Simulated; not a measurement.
# One crystal, many levels of theory: GeSe (Pnma), part 2 of 2

Wanted: a ladder of band gaps for GeSe (Pnma), from density functionals to G0W0.

Density functionals, hybrids and G0W0, plane waves, PAW. Known limits of the many-body steps: finite bands, screening cutoff and k mesh; no spin-orbit coupling in G0W0.

So far. Step 6 (HSE06 on the 2×4×4 mesh): Over mesh and listed points the gap is 1.128 eV, from k = (0.000, 0.000, 0.333) to k = Γ. The least direct gap found is 1.244 eV, at k = Γ. On the 2×4×4 mesh alone the same run gives 1.244 eV, so that mesh misses an edge of HSE06: 1.244 − 1.128 = +0.116 eV. HSE06 against PBE: 1.128 − 0.636 = +0.492 eV. The runs also differ in mesh (2×6×6 and 2×4×4), so how much of this comes from the functional alone is not known.

The database entry behind the starting cell differs from later determinations by our own check (about 0.3 % short), so it need not match the best structure at ambient conditions.

In doubt: masses and optical values from hybrid runs of this build are listed as unsure (step 9), which bears on the screening that GW takes from such a start.

### 8. G0W0@PBE, 2×4×4 mesh, 1073 empty bands, screening to 190 eV

G0W0 replaces the xc potential by a self-energy built once from the orbitals of the start. Levels are corrected in the window of bands that the input names, at points of the mesh.

This step: G0W0 on PBE, plane waves, PAW.

input.yaml

```yaml
crystal:
  lattice:
    - [10.79, 0.0, 0.0]
    - [0.0, 3.82, 0.0]
    - [0.0, 0.0, 4.38]
  atoms:
    - { symbol: Ge, position: [0.121, 0.75, 0.894] }
    - { symbol: Ge, position: [0.621, 0.75, 0.606] }
    - { symbol: Ge, position: [0.379, 0.25, 0.394] }
    - { symbol: Ge, position: [0.879, 0.25, 0.106] }
    - { symbol: Se, position: [0.852, 0.75, 0.497] }
    - { symbol: Se, position: [0.352, 0.75, 0.003] }
    - { symbol: Se, position: [0.648, 0.25, 0.997] }
    - { symbol: Se, position: [0.148, 0.25, 0.503] }
kpoints:
  mp_grid: { grid: [2, 4, 4] }
hamiltonian:
  xc: pbe
scf:
  occupations: { method: fixed }
gw:
  n_empty_bands: 1073
  ecut_chi: 190.0
  qp_bands: [v2, c2]
  qp_kpoints: band_edges
  screening: { model: contour_deformation }
```

The run is started by

```
$ dft run input.yaml --threads 3 --pin off --max-ram 92160MiB --backend cuda --events-out ev --progress --plain --runs-dir out --devices 1 --max-vram 13GiB  # rebuilt from the run's record
```

Numbers of over 12 decimals in the logs are rounded to 6 here.

Output:

```text
GPUs: using 1 of 1 available (devices: 1).
[...]
GPU FFT provider: cuFFT
GPU libraries: cuBLAS 13.8.2, cuFFT 12.4.0, cuSOLVER 12.3.4
Crystal: 8 atoms, lattice volume = 180.534 Å³
Basis set: ecut = 420 eV, 3547 PW (Γ)
Bands: 72, of which v1, the nominal top of the filled ones, is band 60 counted from 1 (59 counted from 0)
Symmetry: 8 space group operations
[...]
k-points: 18 of 32
[...]
1    62     10.4118    -9.4416    -3.7959   -13.1510  0.7701    10.3254    10.3253  root
[...]
15    59      7.2763   -15.5597     1.2135   -13.7629  0.7418     6.6841     6.6930  root
    15    60      7.2763   -15.5597     1.2135   -13.7629  0.7418     6.6841     6.6930  root
    15    61     10.3731    -9.3487    -3.7604   -12.9991  0.7678    10.2633    10.2631  root
    15    62     10.3731    -9.3487    -3.7604   -12.9991  0.7678    10.2633    10.2631  root
[key lines of the parts left out:]
SCF converged after 6 iterations
Free energy (F): -39057.959961 eV
Fermi energy:    8.793721 eV
```

The job ended after 2.6 min (1 × NVIDIA H100 80GB HBM3 (shared by 6 runs) with 3 threads of AMD EPYC 7R13 (Zen 3), shared host; peak memory 5.8 GiB).

This step gave:

```
bands summed                                    : 1133
RPA ε∞ on this mesh (eigenvalues)               : 13.15, 14.09, 21.59
plane waves in the screening matrix             : 1077
G0W0 gap over the corrected points              : 1.167 eV
k of the valence top                            : 0, 0, 0
k of the conduction bottom                      : 0, 0, 0
starting gap on the mesh                        : 0.7349 eV
Z at the valence top                            : 0.7540
Z at the conduction bottom                      : 0.7722
least direct G0W0 gap over the corrected points : 1.167 eV
```

Over 11 of 18 irreducible mesh points the G0W0 gap is 1.167 eV, direct, at k = Γ. The PBE gap of this run on the mesh is 0.735 eV. The two states that bound the G0W0 gap lie that far apart at the start, so the correction of the gap is 1.167 − 0.735 = +0.432 eV.

### 9. G0W0@HSE06, 2×4×4 mesh, 1073 empty bands, screening to 190 eV

This step: G0W0 on HSE06, plane waves, PAW.

input.yaml: that of step 8 with these lines changed.

```diff
@@ -17,3 +17,3 @@
 hamiltonian:
-  xc: pbe
+  xc: hse06
 scf:
```

Output:

```text
GPUs: using 1 of 1 available (devices: 1).
[...]
GPU FFT provider: cuFFT
GPU libraries: cuBLAS 13.8.2, cuFFT 12.4.0, cuSOLVER 12.3.4
Crystal: 8 atoms, lattice volume = 180.534 Å³
Basis set: ecut = 420 eV, 3547 PW (Γ)
Bands: 72, of which v1, the nominal top of the filled ones, is band 60 counted from 1 (59 counted from 0)
Symmetry: 8 space group operations
[...]
k-points: 18 of 32
[...]
1    61     10.1461    -8.3999    -3.6779   -11.8864  0.7938     9.9551     9.9547  root
     1    62     10.6622    -9.1153    -3.8063   -12.7328  0.7935    10.4738    10.4735  root
[...]
15    59      6.8213   -15.5296     1.1201   -14.1229  0.7693     6.5336     6.5348  root
    15    60      6.8213   -15.5296     1.1201   -14.1229  0.7693     6.5336     6.5348  root
    15    61     10.5956    -8.9540    -3.7297   -12.4853  0.7915    10.3977    10.3973  root
    15    62     10.5956    -8.9540    -3.7297   -12.4853  0.7915    10.3977    10.3973  root
[key lines of the parts left out:]
Free energy (F): -39066.972655 eV
Fermi energy:    8.459093 eV
```

Run time: 7.8 min. Hardware: 1 × NVIDIA H100 80GB HBM3 (shared by 6 runs) with 3 threads; peak memory 6 GiB.

This step gave:

* bands summed: 1133
* RPA ε∞ on this mesh (eigenvalues): 10.47, 11.06, 14.14
* plane waves in the screening matrix: 1077
* G0W0 gap over the corrected points: 1.368 eV
* k of the valence top: 0, 0, 0
* k of the conduction bottom: 0, 0, 0
* starting gap on the mesh: 1.244 eV
* Z at the valence top: 0.7793
* Z at the conduction bottom: 0.7955
* least direct G0W0 gap over the corrected points: 1.368 eV

Over 10 of 18 irreducible mesh points the G0W0 gap is 1.368 eV, direct, at k = Γ. The HSE06 gap of this run on the mesh is 1.244 eV. The two states that bound the G0W0 gap lie that far apart at the start, so the correction of the gap is 1.368 − 1.244 = +0.124 eV. G0W0@HSE06 against G0W0@PBE with 1133 bands: 1.368 − 1.167 = +0.201 eV, with the same mesh, files and cutoffs, and both edges at the same k points.

### 10. G0W0@PBEsol, 2×4×4 mesh, 1073 empty bands, screening to 190 eV

This step: G0W0 on PBEsol, plane waves, PAW.

input.yaml: that of step 9 with these lines changed.

```diff
@@ -17,3 +17,3 @@
 hamiltonian:
-  xc: hse06
+  xc: pbesol
 scf:
```

Output:

```text
GPUs: using 1 of 1 available (devices: 1).
[...]
GPU FFT provider: cuFFT
GPU libraries: cuBLAS 13.8.2, cuFFT 12.4.0, cuSOLVER 12.3.4
Crystal: 8 atoms, lattice volume = 180.534 Å³
Basis set: ecut = 420 eV, 3547 PW (Γ)
Bands: 72, of which v1, the nominal top of the filled ones, is band 60 counted from 1 (59 counted from 0)
Symmetry: 8 space group operations
[...]
k-points: 18 of 32
[...]
1    62     10.2209    -9.4739    -3.8045   -13.3098  0.7693    10.2524    10.2524  root
[...]
15    59      7.1311   -15.5132     1.1656   -13.8607  0.7407     6.6381     6.6443  root
    15    60      7.1311   -15.5132     1.1656   -13.8607  0.7407     6.6381     6.6443  root
    15    61     10.1868    -9.3735    -3.7810   -13.1591  0.7669    10.1915    10.1915  root
    15    62     10.1868    -9.3735    -3.7810   -13.1591  0.7669    10.1915    10.1915  root
[key lines of the parts left out:]
SCF converged after 7 iterations
Free energy (F): -38712.670937 eV
Fermi energy:    8.662057 eV
```

Run time: 4 min. Hardware: 1 × NVIDIA H100 80GB HBM3 (shared by 6 runs) with 3 threads; peak memory 5.8 GiB.

This step gave:

```
bands summed                                    : 1133
RPA ε∞ on this mesh (eigenvalues)               : 13.57, 14.55, 23.25
plane waves in the screening matrix             : 1077
G0W0 gap over the corrected points              : 1.155 eV
k of the valence top                            : 0, 0, 0
k of the conduction bottom                      : 0, 0, 0
starting gap on the mesh                        : 0.6815 eV
Z at the valence top                            : 0.7533
Z at the conduction bottom                      : 0.7714
least direct G0W0 gap over the corrected points : 1.155 eV
```

Over 11 of 18 irreducible mesh points the G0W0 gap is 1.155 eV, direct, at k = Γ. The PBEsol gap of this run on the mesh is 0.681 eV. The two states that bound the G0W0 gap lie that far apart at the start, so the correction of the gap is 1.155 − 0.681 = +0.474 eV. G0W0@PBEsol against G0W0@HSE06 with 1133 bands: 1.155 − 1.368 = −0.213 eV, with the same mesh, files and cutoffs, and both edges at the same k points.

### 11. The ladder

Each gap is the least one over the points named; times are wall times on shared hosts, not benchmarks. A G0W0 time includes the run's own self-consistent start. Runs with listed points see these and the mesh alone, so an edge that moves elsewhere is missed. Rows marked * are further runs, not shown as steps, whose inputs differ from the G0W0 step on the same start in the columns given; solver thresholds can differ too.

```tsv
level	mesh	files, cutoff	bands summed, screening	points	gap (eV)	valence top	conduction bottom	least direct gap (eV)	time
LDA	2×6×6	soft_2 PAW, 420 eV	-	mesh and listed points	0.579	(0.000, 0.000, 0.333)	Γ	0.681	9.2 s
PBEsol	2×6×6	soft_2 PAW, 420 eV	-	mesh and listed points	0.578	(0.000, 0.000, 0.333)	Γ	0.680	9.7 s
PBE	2×6×6	soft_2 PAW, 420 eV	-	mesh and path	0.636	(0.000, 0.000, 0.333)	Γ	0.733	4.3 s
PBE+SOC	2×6×6	soft_2 PAW, 420 eV	-	mesh and listed points	0.613	(0.000, 0.000, 0.333)	Γ	0.711	12 s
HSE06	2×4×4	soft_2 PAW, 420 eV	-	mesh and listed points	1.128	(0.000, 0.000, 0.333)	Γ	1.244	39 s
PBE0	2×4×4	soft_2 PAW, 420 eV	-	mesh and listed points	1.712	(0.000, 0.000, 0.333)	Γ	1.897	47 s
G0W0@PBE*	2×4×4	soft_2 PAW, 420 eV	236, 57 eV	11 of 18 irreducible mesh points	0.966	Γ	Γ	0.966	26 s
G0W0@PBE*	2×4×4	soft_2 PAW, 420 eV	558, 114 eV	11 of 18 irreducible mesh points	1.098	Γ	Γ	1.098	43 s
G0W0@PBE	2×4×4	soft_2 PAW, 420 eV	1133, 190 eV	11 of 18 irreducible mesh points	1.167	Γ	Γ	1.167	2.6 min
G0W0@HSE06	2×4×4	soft_2 PAW, 420 eV	1133, 190 eV	10 of 18 irreducible mesh points	1.368	Γ	Γ	1.368	7.8 min
G0W0@PBEsol	2×4×4	soft_2 PAW, 420 eV	1133, 190 eV	11 of 18 irreducible mesh points	1.155	Γ	Γ	1.155	4 min
```

### 12. Summary of results

- LDA, over mesh and listed points: 0.579 eV
- PBEsol, over mesh and listed points: 0.578 eV
- PBE, over mesh and path: 0.636 eV
- PBE+SOC, over mesh and listed points: 0.613 eV
- HSE06, over mesh and listed points: 1.128 eV
- PBE0, over mesh and listed points: 1.712 eV
- G0W0@PBE (1133 bands, 2×4×4), over 11 of 18 irreducible mesh points: 1.167 eV
- G0W0@HSE06, over 10 of 18 irreducible mesh points: 1.368 eV
- G0W0@PBEsol, over 11 of 18 irreducible mesh points: 1.155 eV
- known limits: finite bands, screening cutoff and k mesh; no spin-orbit coupling in G0W0

The rows run from 0.578 eV (PBEsol) to 1.712 eV (PBE0). They differ in mesh, bands and screening cutoff of G0W0 and the points over which the gap was sought as well as in level, so only pairs that share these are like for like. PBEsol against LDA: 0.578 − 0.579 = −0.001 eV, with the same mesh, files and cutoff, and both edges at the same k points. PBE against PBEsol: 0.636 − 0.578 = +0.058 eV, with the same mesh, files and cutoff, and both edges at the same k points. PBE+SOC against PBE: 0.613 − 0.636 = −0.023 eV, with the same mesh, set of files (read in its fully relativistic form for the spin-orbit run) and cutoff, and both edges at the same k points. The spin-orbit run sees mesh and listed points alone, so its gap is an upper bound: the coupling can move an edge off these points, and the change over the zone, its sign included where it is small, is not known. PBE0 against HSE06: 1.712 − 1.128 = +0.584 eV, with the same mesh, files and cutoff, and both edges at the same k points. G0W0@HSE06 against G0W0@PBE with 1133 bands: 1.368 − 1.167 = +0.201 eV, with the same mesh, files and cutoffs, and both edges at the same k points. G0W0@PBEsol against G0W0@HSE06 with 1133 bands: 1.155 − 1.368 = −0.213 eV, with the same mesh, files and cutoffs, and both edges at the same k points. G0W0@PBE (1133 bands, 2×4×4) moves the gap of its own start on the mesh by 1.167 − 0.735 = +0.432 eV, between the same two levels. Over mesh and path, PBE puts the valence top at k = (0.000, 0.000, 0.333), where no G0W0 correction was computed. The G0W0 gap over the whole zone is therefore not known from this run; at its settings it can only be equal to or under the 1.167 eV found, and no correction is carried over from another point. For the start itself the gap is 0.636 eV over mesh and path and 0.735 eV on the mesh of the G0W0 run, in runs that differ in mesh (2×6×6 and 2×4×4). G0W0@HSE06 moves the gap of its own start on the mesh by 1.368 − 1.244 = +0.124 eV, between the same two levels. Over mesh and listed points, HSE06 puts the valence top at k = (0.000, 0.000, 0.333), where no G0W0 correction was computed. The G0W0 gap over the whole zone is therefore not known from this run; at its settings it can only be equal to or under the 1.368 eV found, and no correction is carried over from another point. For the start itself the gap is 1.128 eV over mesh and listed points and 1.244 eV on the mesh of the G0W0 run. G0W0@PBEsol moves the gap of its own start on the mesh by 1.155 − 0.681 = +0.474 eV, between the same two levels. Over mesh and listed points, PBEsol puts the valence top at k = (0.000, 0.000, 0.333), where no G0W0 correction was computed. The G0W0 gap over the whole zone is therefore not known from this run; at its settings it can only be equal to or under the 1.155 eV found, and no correction is carried over from another point. For the start itself the gap is 0.578 eV over mesh and listed points and 0.681 eV on the mesh of the G0W0 run, in runs that differ in mesh (2×6×6 and 2×4×4). What spin-orbit coupling does to the G0W0 levels was not computed, so no sum with the G0W0 gap is formed. For G0W0@PBE: from 236 bands and 57 eV to 1133 bands and 190 eV the gap moves by 1.167 − 0.966 = +0.201 eV (rung by rung 0.966, 1.098, 1.167 eV); bands and screening cutoff rise together, so their parts are not told apart. A line in one over the bands through the two highest rungs gives 1.167 + (1.167 − 1.098) × 558 / (1133 − 558) = 1.234 eV, and through the pair below 1.098 + (1.098 − 0.966) × 236 / (558 − 236) = 1.195 eV. The two differ by 0.039 eV, not under the 0.030 eV asked, so the law does not hold well over these rungs and the limit is not known. The other G0W0 rows are shown at one basis each (1133 bands), so their distance from the limit is not known here. The G0W0 runs are scalar-relativistic. No pair of G0W0 runs that differ in the mesh alone is shown (2×4×4 is a supercell whose nearest images lie 15 Å apart), so the error from the mesh is not known here. G0W0@PBE runs of this series with other atomic data on the same mesh, not shown as steps, give 1.191 eV (hard PAW, 820 eV, 1651 bands, screening to 247 eV); where bands and cutoffs differ too, the part of the files is not isolated.

[Paths, hosts, dates, memory and timing lines, banners, echoed tables and standing remarks are left out of the program output.]

[Logs are printed without paths, hosts, clocks, repeated set-up lines and the standing remarks that a program may print on its own settings, such as how far it seeks lower states.]

[Runs of the session that timed out or met a known fault of the program may be left out.]

[Cells called generated may have been cut or substituted from an entry of the Crystallography Open Database or the Materials Project.]

[Hosts, paths, dates, database ids (printed as entryN), source tags and the programs' standing remarks are cut or masked in the printed files.]

[Where an RPA ε∞ is given, it is that of the G0W0 mesh and is not shown converged in it. Names of k-points follow the symmetry that the program found, which can be lower than the space group named. Band edges on a path are those of the sampled points; other points can move an edge, and change direct to indirect where valleys lie close.]

[Hybrid gaps are those of their k-mesh and are not shown converged in it.]
